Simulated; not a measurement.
# HgI (Moschelite): doping and the phonons, part 2 of 3

Wanted: phonon shifts of HgI (Moschelite) against carrier density. The cell was relaxed beforehand at this level; its volume lies 10.6 % under that of the starting entry.

DFT PBEsol+D3(BJ), scalar-relativistic, plane waves, PAW.

So far. Step 2 (Tight relaxation): Little changed from the start: no atom moved by 0.005 Å and no cell edge by 0.1 %. The relaxed cell has a = 4.654, c = 11.624 Å (conventional setting).

The database entry behind the starting cell is an old determination (1927), so it need not match the best structure at ambient conditions.

## (4) Phonons, charge -0.6 e/cell

The force constants come from the linear response of the density to a displacement.

Input file input.yaml:

```yaml
crystal:
  lattice:
    - [-2.3271140841, 2.3271140841, 5.8121219927]
    - [2.3271140841, -2.3271140841, 5.8121219927]
    - [2.3271140841, 2.3271140841, -5.8121219927]
  atoms:
    - { symbol: Hg, position: [0.1123109278, 0.1123109278, 0.0] }
    - { symbol: Hg, position: [0.8876890722, 0.8876890722, 0.0] }
    - { symbol: I, position: [0.3510657823, 0.3510657823, 0.0] }
    - { symbol: I, position: [0.6489342177, 0.6489342177, 0.0] }
total_charge: -0.6
kpoints:
  mp_grid: { grid: [10, 10, 10] }
hamiltonian:
  xc: pbesol
  dispersion: d3bj
scf:
  occupations: { method: fermi_dirac, width: 0.1 }
  n_extra_bands: 10
output:
  eigenvalues: true
phonons:
  method: dfpt
```

On the command line:

```bash
$ dft run input.yaml --threads 4 --pin off --max-ram 8192MiB --backend cpu --events-out ev --progress --plain --runs-dir out
```

Numbers of over 12 decimals in the logs are rounded to 6 here.

What it wrote:

```text
[...]
zone centre: on kpoints.mp_grid the ground state, and the responses unless they are solved on pairs of k-points, stand on 171 of the mesh's 1000 k-points, reduced under 4 symmetry operations, with k and −k counted as one. Each operation leaves every solved displacement unchanged or reverses it
[...]
Crystal: 4 atoms, lattice volume = 125.901 Å³
Basis set: ecut = 420 eV, 2443 PW (Γ), exchange–correlation on 90×90×90 points (8 copies of the dense FFT grid, shifted against one another)
Bands: 48, of which v1, the nominal top of the filled ones, is band 37 counted from 1 (36 counted from 0)
Symmetry: 16 space group operations
k-points: 171 of 1000 (irreducible under 4 space group operations, time reversal used)
[...]
SCF iter   1: F=—  HF=-42197.202327 eV  |F-HF|=—  |Δ(HF+E_count)|=         —  Δρ=3.21e-2  dr2=1.40e0  ethr=1.77e-3  ⟨swp⟩=10.1  Hψ=39850  notcnv=0  defer=70
[...]
SCF iter  11: F=-42196.659121 eV  HF=-42196.659121 eV  |F-HF|=7.28e-12  |Δ(HF+E_count)|=    0.00e0  Δρ=2.94e-8  dr2=6.23e-13  ethr=1.00e-12  ⟨swp⟩=13.3  Hψ=43176  notcnv=0
SCF 1 converged in 11 iterations: F = -42196.659121 eV  dr2 = 6.23e-13
[...]
DFPT response loops at Γ: preconditioner auto → Kerker (q_TF=auto, 2.500 Å⁻¹) (partly filled bands, converged f_vac=0.059); β = 1.00, the filter's whole step (`scf.mixing.beta` (0.50) is not read by the response loops under this deck's `scf.mixing.preconditioner`; to damp them name `kerker` or `kerker_dos`, under which they read `scf.mixing.beta`, and type it under 1.00, their step now; both keys bind the ground state too); Broyden in place of MSR1
SCF converged after 11 iterations
Free energy (F): -42196.659121 eV
[...]
Internal energy: -42196.617244 eV  (E = F + TS)
E sigma→0 (E₀):  -42196.638182 eV
Entropy (-TS):   -0.041877 eV (-10.469 meV/atom)
Fermi energy:    10.743325 eV
[...]
--- Band table (eV; the first three rows and the last of 171) ---
  k-point 0: bands = [... 33 lower, 6.8874, 6.8874, 7.3374, 7.3374, 11.6350, 14.0312, 14.0312, 14.0906, ... 7 higher]
  k-point 1: bands = [... 33 lower, 6.7865, 7.2603, 7.4735, 7.9935, 11.6593, 12.9783, 13.6715, 14.3281, ... 7 higher]
  k-point 2: bands = [... 33 lower, 6.5344, 7.0442, 8.3509, 8.4724, 11.7844, 12.2706, 13.3948, 14.6830, ... 7 higher]
  k-point 170: bands = [... 33 lower, 6.4796, 7.7952, 7.8843, 7.8843, 10.8489, 12.5737, 13.6141, 15.6676, ... 7 higher]
--- Phonons (Γ-DFPT): 4 representative perturbations + reference, on 171 of 1000 k-points (Σ response iterations 12) ---
  k mesh reduced under 4 symmetry operations, with k and −k counted as one. Each operation leaves every solved displacement unchanged or reverses it
  ASR residual: 1.642e-4 → 0.000e0 eV/Å²; symmetrization residual: 1.086e-5 eV/Å²
  pairwise dispersion correction: d3bj (s6 = 1.0, s8 = 2.9491, a1 = 0.4466, a2_bohr = 6.1742), with the weights of each atom's references fixed at the reference crystal's, and the forces and stress that the weights' published response gives there kept as a pressure on the atom's counted neighbours (hamiltonian.dispersion)
  ASR residual per site (eV/Å²): 1.64e-4 1.64e-4 1.20e-4 1.20e-4
  Γ frequencies (cm⁻¹): -18.38 -18.38 0.00 0.00 0.00 55.49 55.49 82.00 82.00 117.59 119.73 187.81
  non-analytic LO–TO correction: not included (Born effective charges unavailable; polar crystals: no LO–TO splitting at Γ)
```

Run time: 2.2 min. Hardware: 4 threads of Arm Neoverse V2, shared host; peak memory 2.8 GiB.

Numbers from this step:

| Property | Result |
| --- | --- |
| point group | 4/mmm |

## (5) Self-consistent run, charge -0.24 e/cell

Edit input.yaml of step 4 so:

```diff
@@ -10,3 +10,3 @@
     - { symbol: I, position: [0.6489342177, 0.6489342177, 0.0] }
-total_charge: -0.6
+total_charge: -0.24
 kpoints:
@@ -20,4 +20,5 @@
 output:
+  forces: true
+  stress: true
   eigenvalues: true
-phonons:
-  method: dfpt
+  populations: true
```

What it wrote:

```text
[...]
Crystal: 4 atoms, lattice volume = 125.901 Å³
Basis set: ecut = 420 eV, 2443 PW (Γ), FFT grids on a1+a3, a2+a3, a3, exchange–correlation on 64×64×90 points (8 copies of the dense FFT grid, shifted against one another)
Bands: 48, of which v1, the nominal top of the filled ones, is band 37 counted from 1 (36 counted from 0)
Symmetry: 16 space group operations
[...]
k-point 2: bands = [... 33 lower, 6.5554, 7.0781, 8.3543, 8.4813, 11.7706, 12.3194, 13.4468, 14.7228, ... 7 higher]
  k-point 101: bands = [... 33 lower, 6.4736, 7.7870, 7.9106, 7.9106, 10.8347, 12.5951, 13.7086, 15.6987, ... 7 higher]
--- Löwdin populations: 4 sites ---
  site symbol       q [e]
     0     Hg     19.4007
     1     Hg     19.4007
     2      I     17.4956
     3      I     17.4956
  spilling = 0.006028 (of n_electrons = 74.240000)
[key lines of the parts left out:]
SCF converged after 9 iterations
Free energy (F): -42200.468638 eV
Fermi energy:    10.390357 eV
P = ⅓ Tr σ = 1.2158 GPa (12.158 kbar)
```

It took 8.5 s on 4 threads; peak memory 0.71 GiB.

## (6) Phonons, charge -0.24 e/cell

Edit input.yaml of step 5 so:

```diff
@@ -20,5 +20,4 @@
 output:
-  forces: true
-  stress: true
   eigenvalues: true
-  populations: true
+phonons:
+  method: dfpt
```

What it wrote:

```text
[...]
Crystal: 4 atoms, lattice volume = 125.901 Å³
Basis set: ecut = 420 eV, 2443 PW (Γ), exchange–correlation on 90×90×90 points (8 copies of the dense FFT grid, shifted against one another)
Bands: 48, of which v1, the nominal top of the filled ones, is band 37 counted from 1 (36 counted from 0)
Symmetry: 16 space group operations
k-points: 171 of 1000 (irreducible under 4 space group operations, time reversal used)
[...]
k-point 2: bands = [... 33 lower, 6.5554, 7.0781, 8.3543, 8.4813, 11.7706, 12.3194, 13.4468, 14.7228, ... 7 higher]
  k-point 170: bands = [... 33 lower, 6.4736, 7.7870, 7.9105, 7.9105, 10.8347, 12.5951, 13.7086, 15.6987, ... 7 higher]
[...]
ASR residual: 1.027e-4 → 0.000e0 eV/Å²; symmetrization residual: 1.146e-5 eV/Å²
[...]
ASR residual per site (eV/Å²): 1.03e-4 1.03e-4 9.37e-5 9.37e-5
[...]
[key lines of the parts left out:]
SCF converged after 13 iterations
Free energy (F): -42200.468638 eV
Fermi energy:    10.390359 eV
```

Wall time 2.2 min (4 threads); peak memory 2.7 GiB; 8.6 min of CPU time.

## (7) Self-consistent run, charge -0.08 e/cell

Edit input.yaml of step 6 so:

```diff
@@ -10,3 +10,3 @@
     - { symbol: I, position: [0.6489342177, 0.6489342177, 0.0] }
-total_charge: -0.24
+total_charge: -0.08
 kpoints:
@@ -20,4 +20,5 @@
 output:
+  forces: true
+  stress: true
   eigenvalues: true
-phonons:
-  method: dfpt
+  populations: true
```

What it wrote:

```text
[...]
Crystal: 4 atoms, lattice volume = 125.901 Å³
Basis set: ecut = 420 eV, 2443 PW (Γ), FFT grids on a1+a3, a2+a3, a3, exchange–correlation on 64×64×90 points (8 copies of the dense FFT grid, shifted against one another)
Bands: 48, of which v1, the nominal top of the filled ones, is band 37 counted from 1 (36 counted from 0)
Symmetry: 16 space group operations
[...]
k-point 2: bands = [... 33 lower, 6.5664, 7.0942, 8.3570, 8.4863, 11.7645, 12.3415, 13.4703, 14.7414, ... 7 higher]
  k-point 101: bands = [... 33 lower, 6.4711, 7.7825, 7.9238, 7.9238, 10.8286, 12.6047, 13.7518, 15.7126, ... 7 higher]
--- Löwdin populations: 4 sites ---
  site symbol       q [e]
     0     Hg     19.3528
     1     Hg     19.3528
     2      I     17.4707
     3      I     17.4707
  spilling = 0.005844 (of n_electrons = 74.080000)
[key lines of the parts left out:]
SCF converged after 8 iterations
Free energy (F): -42202.110166 eV
Fermi energy:    10.097676 eV
P = ⅓ Tr σ = 0.3930 GPa (3.930 kbar)
```

The job ended after 7.9 s (4 threads; peak memory 0.71 GiB).

## (8) Phonons, charge -0.08 e/cell

Edit input.yaml of step 7 so:

```diff
@@ -20,5 +20,4 @@
 output:
-  forces: true
-  stress: true
   eigenvalues: true
-  populations: true
+phonons:
+  method: dfpt
```

What it wrote:

```text
[...]
Crystal: 4 atoms, lattice volume = 125.901 Å³
Basis set: ecut = 420 eV, 2443 PW (Γ), exchange–correlation on 90×90×90 points (8 copies of the dense FFT grid, shifted against one another)
Bands: 48, of which v1, the nominal top of the filled ones, is band 37 counted from 1 (36 counted from 0)
Symmetry: 16 space group operations
k-points: 171 of 1000 (irreducible under 4 space group operations, time reversal used)
[...]
k-point 2: bands = [... 33 lower, 6.5663, 7.0942, 8.3570, 8.4863, 11.7645, 12.3415, 13.4703, 14.7414, ... 7 higher]
  k-point 170: bands = [... 33 lower, 6.4711, 7.7826, 7.9237, 7.9237, 10.8287, 12.6047, 13.7519, 15.7127, ... 7 higher]
[...]
ASR residual: 1.105e-4 → 0.000e0 eV/Å²; symmetrization residual: 1.293e-5 eV/Å²
[...]
ASR residual per site (eV/Å²): 1.10e-4 1.10e-4 8.60e-5 8.60e-5
[...]
[key lines of the parts left out:]
SCF converged after 12 iterations
Free energy (F): -42202.110166 eV
Fermi energy:    10.097706 eV
```

Wall time 2.2 min (4 threads); peak memory 2.7 GiB; 8.6 min of CPU time.

## (9) Self-consistent run, charge 0 e/cell

Edit input.yaml of step 8 so:

```diff
@@ -10,3 +10,2 @@
     - { symbol: I, position: [0.6489342177, 0.6489342177, 0.0] }
-total_charge: -0.08
 kpoints:
@@ -20,4 +19,5 @@
 output:
+  forces: true
+  stress: true
   eigenvalues: true
-phonons:
-  method: dfpt
+  populations: true
```

What it wrote:

```text
[...]
Crystal: 4 atoms, lattice volume = 125.901 Å³
Basis set: ecut = 420 eV, 2443 PW (Γ), FFT grids on a1+a3, a2+a3, a3, exchange–correlation on 64×64×90 points (8 copies of the dense FFT grid, shifted against one another)
Bands: 47, of which v1, the nominal top of the filled ones, is band 37 counted from 1 (36 counted from 0)
Symmetry: 16 space group operations
[...]
k-point 2: bands = [... 33 lower, 6.5725, 7.1028, 8.3589, 8.4893, 11.7614, 12.3528, 13.4822, 14.7512, ... 6 higher]
  k-point 101: bands = [... 33 lower, 6.4699, 7.7799, 7.9311, 7.9311, 10.8257, 12.6095, 13.7741, 15.7198, ... 6 higher]
--- Löwdin populations: 4 sites ---
  site symbol       q [e]
     0     Hg     19.3282
     1     Hg     19.3282
     2      I     17.4585
     3      I     17.4585
  spilling = 0.005764 (of n_electrons = 74.000000)
[key lines of the parts left out:]
SCF converged after 7 iterations
Free energy (F): -42202.905417 eV
Fermi energy:    9.486711 eV
P = ⅓ Tr σ = 0.0010 GPa (0.010 kbar)
```

Wall time 7.3 s (4 threads); peak memory 0.7 GiB.

At this level the gap is 0.79 eV on the k-mesh of the self-consistent run, which can miss the band edges.

## (10) Phonons, charge 0 e/cell

Edit input.yaml of step 9 so:

```diff
@@ -19,5 +19,4 @@
 output:
-  forces: true
-  stress: true
   eigenvalues: true
-  populations: true
+phonons:
+  method: dfpt
```

What it wrote:

```text
[...]
Crystal: 4 atoms, lattice volume = 125.901 Å³
Basis set: ecut = 420 eV, 2443 PW (Γ), exchange–correlation on 90×90×90 points (8 copies of the dense FFT grid, shifted against one another)
Bands: 47, of which v1, the nominal top of the filled ones, is band 37 counted from 1 (36 counted from 0)
Symmetry: 16 space group operations
k-points: 171 of 1000 (irreducible under 4 space group operations, time reversal used)
[...]
k-point 2: bands = [... 33 lower, 6.5725, 7.1028, 8.3589, 8.4893, 11.7614, 12.3528, 13.4822, 14.7512, ... 6 higher]
  k-point 170: bands = [... 33 lower, 6.4699, 7.7799, 7.9311, 7.9311, 10.8257, 12.6095, 13.7741, 15.7198, ... 6 higher]
[...]
ASR residual: 8.855e-5 → 0.000e0 eV/Å²; symmetrization residual: 3.623e-5 eV/Å²
[...]
ASR residual per site (eV/Å²): 6.47e-5 6.47e-5 8.85e-5 8.85e-5
[...]
[key lines of the parts left out:]
SCF converged after 10 iterations
Free energy (F): -42202.905417 eV
Fermi energy:    9.486690 eV
```

Run time: 2.2 min. Hardware: 4 threads; peak memory 2.7 GiB.

## (11) Self-consistent run, charge 0.08 e/cell

Edit input.yaml of step 10 so:

```diff
@@ -10,2 +10,3 @@
     - { symbol: I, position: [0.6489342177, 0.6489342177, 0.0] }
+total_charge: 0.08
 kpoints:
@@ -19,4 +20,5 @@
 output:
+  forces: true
+  stress: true
   eigenvalues: true
-phonons:
-  method: dfpt
+  populations: true
```

What it wrote:

```text
[...]
Crystal: 4 atoms, lattice volume = 125.901 Å³
Basis set: ecut = 420 eV, 2443 PW (Γ), FFT grids on a1+a3, a2+a3, a3, exchange–correlation on 64×64×90 points (8 copies of the dense FFT grid, shifted against one another)
Bands: 47, of which v1, the nominal top of the filled ones, is band 37 counted from 1 (36 counted from 0)
Symmetry: 16 space group operations
[...]
k-point 2: bands = [... 33 lower, 6.5701, 7.1012, 8.3531, 8.4851, 11.7599, 12.3638, 13.4923, 14.7591, ... 6 higher]
  k-point 101: bands = [... 33 lower, 6.4709, 7.7800, 7.9250, 7.9250, 10.8249, 12.6198, 13.7927, 15.7262, ... 6 higher]
--- Löwdin populations: 4 sites ---
  site symbol       q [e]
     0     Hg     19.3157
     1     Hg     19.3157
     2      I     17.4344
     3      I     17.4344
  spilling = 0.005677 (of n_electrons = 73.920000)
[key lines of the parts left out:]
SCF converged after 8 iterations
Free energy (F): -42203.631518 eV
Fermi energy:    8.957079 eV
P = ⅓ Tr σ = -0.2555 GPa (-2.555 kbar)
```

Run time: 8.2 s. Hardware: 4 threads; peak memory 0.71 GiB.

## (12) Phonons, charge 0.08 e/cell

Edit input.yaml of step 11 so:

```diff
@@ -20,5 +20,4 @@
 output:
-  forces: true
-  stress: true
   eigenvalues: true
-  populations: true
+phonons:
+  method: dfpt
```

What it wrote:

```text
[...]
Crystal: 4 atoms, lattice volume = 125.901 Å³
Basis set: ecut = 420 eV, 2443 PW (Γ), exchange–correlation on 90×90×90 points (8 copies of the dense FFT grid, shifted against one another)
Bands: 47, of which v1, the nominal top of the filled ones, is band 37 counted from 1 (36 counted from 0)
Symmetry: 16 space group operations
k-points: 171 of 1000 (irreducible under 4 space group operations, time reversal used)
[...]
k-point 2: bands = [... 33 lower, 6.5701, 7.1011, 8.3530, 8.4850, 11.7599, 12.3638, 13.4923, 14.7591, ... 6 higher]
  k-point 170: bands = [... 33 lower, 6.4709, 7.7800, 7.9250, 7.9250, 10.8249, 12.6198, 13.7927, 15.7262, ... 6 higher]
[...]
ASR residual: 9.377e-5 → 0.000e0 eV/Å²; symmetrization residual: 4.202e-5 eV/Å²
[...]
ASR residual per site (eV/Å²): 7.68e-5 7.68e-5 9.38e-5 9.38e-5
[...]
[key lines of the parts left out:]
SCF converged after 12 iterations
Free energy (F): -42203.631518 eV
Fermi energy:    8.957052 eV
```

Wall time 2.2 min (4 threads); peak memory 2.7 GiB.

## (13) Self-consistent run, charge 0.24 e/cell

Edit input.yaml of step 12 so:

```diff
@@ -10,3 +10,3 @@
     - { symbol: I, position: [0.6489342177, 0.6489342177, 0.0] }
-total_charge: 0.08
+total_charge: 0.24
 kpoints:
@@ -20,4 +20,5 @@
 output:
+  forces: true
+  stress: true
   eigenvalues: true
-phonons:
-  method: dfpt
+  populations: true
```

What it wrote:

```text
[...]
Crystal: 4 atoms, lattice volume = 125.901 Å³
Basis set: ecut = 420 eV, 2443 PW (Γ), FFT grids on a1+a3, a2+a3, a3, exchange–correlation on 64×64×90 points (8 copies of the dense FFT grid, shifted against one another)
Bands: 47, of which v1, the nominal top of the filled ones, is band 37 counted from 1 (36 counted from 0)
Symmetry: 16 space group operations
[...]
k-point 2: bands = [... 33 lower, 6.5644, 7.0963, 8.3399, 8.4761, 11.7562, 12.3864, 13.5131, 14.7755, ... 6 higher]
  k-point 101: bands = [... 33 lower, 6.4717, 7.7792, 7.9111, 7.9111, 10.8239, 12.6408, 13.8297, 15.7402, ... 6 higher]
--- Löwdin populations: 4 sites ---
  site symbol       q [e]
     0     Hg     19.2921
     1     Hg     19.2921
     2      I     17.3849
     3      I     17.3849
  spilling = 0.005505 (of n_electrons = 73.760000)
[key lines of the parts left out:]
SCF converged after 7 iterations
Free energy (F): -42205.049211 eV
Fermi energy:    8.787193 eV
P = ⅓ Tr σ = -0.7332 GPa (-7.332 kbar)
```

Run time: 8.2 s. Hardware: 4 threads; peak memory 0.71 GiB.

[end of part 2 of 3]

[Launcher and loader lines and one remark on files are left out of these logs.]

[Logs are printed without paths, hosts, clocks, repeated set-up lines and the standing remarks that a program may print on its own settings, such as how far it seeks lower states.]

[Hosts, paths, dates, database ids (printed as entryN), source tags and the programs' standing remarks are cut or masked in the printed files.]
